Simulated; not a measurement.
In doubt: masses and optical values from hybrid runs of this build are listed as unsure (in some of the runs), which bears on the screening that GW takes from such a start.

Two G0W0 runs on NaTaO3 (Pnma).

```cif
data_structure
_symmetry_space_group_name_H-M 'P 1'
_symmetry_Int_Tables_number 1
_cell_length_a 5.5212
_cell_length_b 7.7890
_cell_length_c 5.4768
_cell_angle_alpha 90.000
_cell_angle_beta 90.000
_cell_angle_gamma 90.000
_cell_volume 235.53
loop_
_atom_site_label
_atom_site_type_symbol
_atom_site_fract_x
_atom_site_fract_y
_atom_site_fract_z
_atom_site_occupancy
Na1 Na 0.51800 0.25000 0.00230 1
Na2 Na 0.48200 0.75000 0.99770 1
Na3 Na 0.98200 0.75000 0.50230 1
Na4 Na 0.01800 0.25000 0.49770 1
Ta5 Ta 0.00000 0.00000 0.00000 1
Ta6 Ta 0.00000 0.50000 0.00000 1
Ta7 Ta 0.50000 0.00000 0.50000 1
Ta8 Ta 0.50000 0.50000 0.50000 1
O9 O 0.98990 0.25000 0.93840 1
O10 O 0.01010 0.75000 0.06160 1
O11 O 0.51010 0.75000 0.43840 1
O12 O 0.48990 0.25000 0.56160 1
O13 O 0.28450 0.03100 0.21430 1
O14 O 0.71550 0.53100 0.78570 1
O15 O 0.21550 0.96900 0.71430 1
O16 O 0.78450 0.46900 0.28570 1
O17 O 0.71550 0.96900 0.78570 1
O18 O 0.28450 0.46900 0.21430 1
O19 O 0.78450 0.03100 0.28570 1
O20 O 0.21550 0.53100 0.71430 1
```

The cell and positions come from the Crystallography Open Database and are kept as given unless a step says otherwise. Spin-orbit coupling is left out unless a run names it. PAW set soft_2, made with PBE.

The first (start LDA, 2×2×2 mesh, 456 empty bands, screening to 90 eV; 1 × NVIDIA GB200 (shared by 2 runs) with 24 threads of Arm Neoverse V2, shared host) gave, on its mesh: starting gap 2.55 eV, G0W0 gap 3.94 eV, RPA ε∞ (mean) 6.11, 5 s.

The second gave: starting gap 4.10 eV, G0W0 gap 4.44 eV, RPA ε∞ (mean) 4.17, 25 s.

**Question.** What was changed in the input? Choose among start, files, mesh, bands and cutoff, frequency model or another key.

Changed: start from LDA to HSE06. A jump of this size in the start, with ε∞ moving the other way, marks another functional. Other changes could give like numbers; this is the one that was made.

Limits: not at the basis limit; no spin-orbit coupling; coarse k mesh.

[Paths, hosts, dates, memory and timing lines, banners, echoed tables and standing remarks are left out of the program output.]

[Logs are printed without paths, hosts, clocks, repeated set-up lines and the standing remarks that a program may print on its own settings, such as how far it seeks lower states.]

[Runs of the session that timed out or met a known fault of the program may be left out.]

[Cells called generated may have been cut or substituted from an entry of the Crystallography Open Database or the Materials Project.]

[Hosts, paths, dates, database ids (printed as entryN), source tags and the programs' standing remarks are cut or masked in the printed files.]
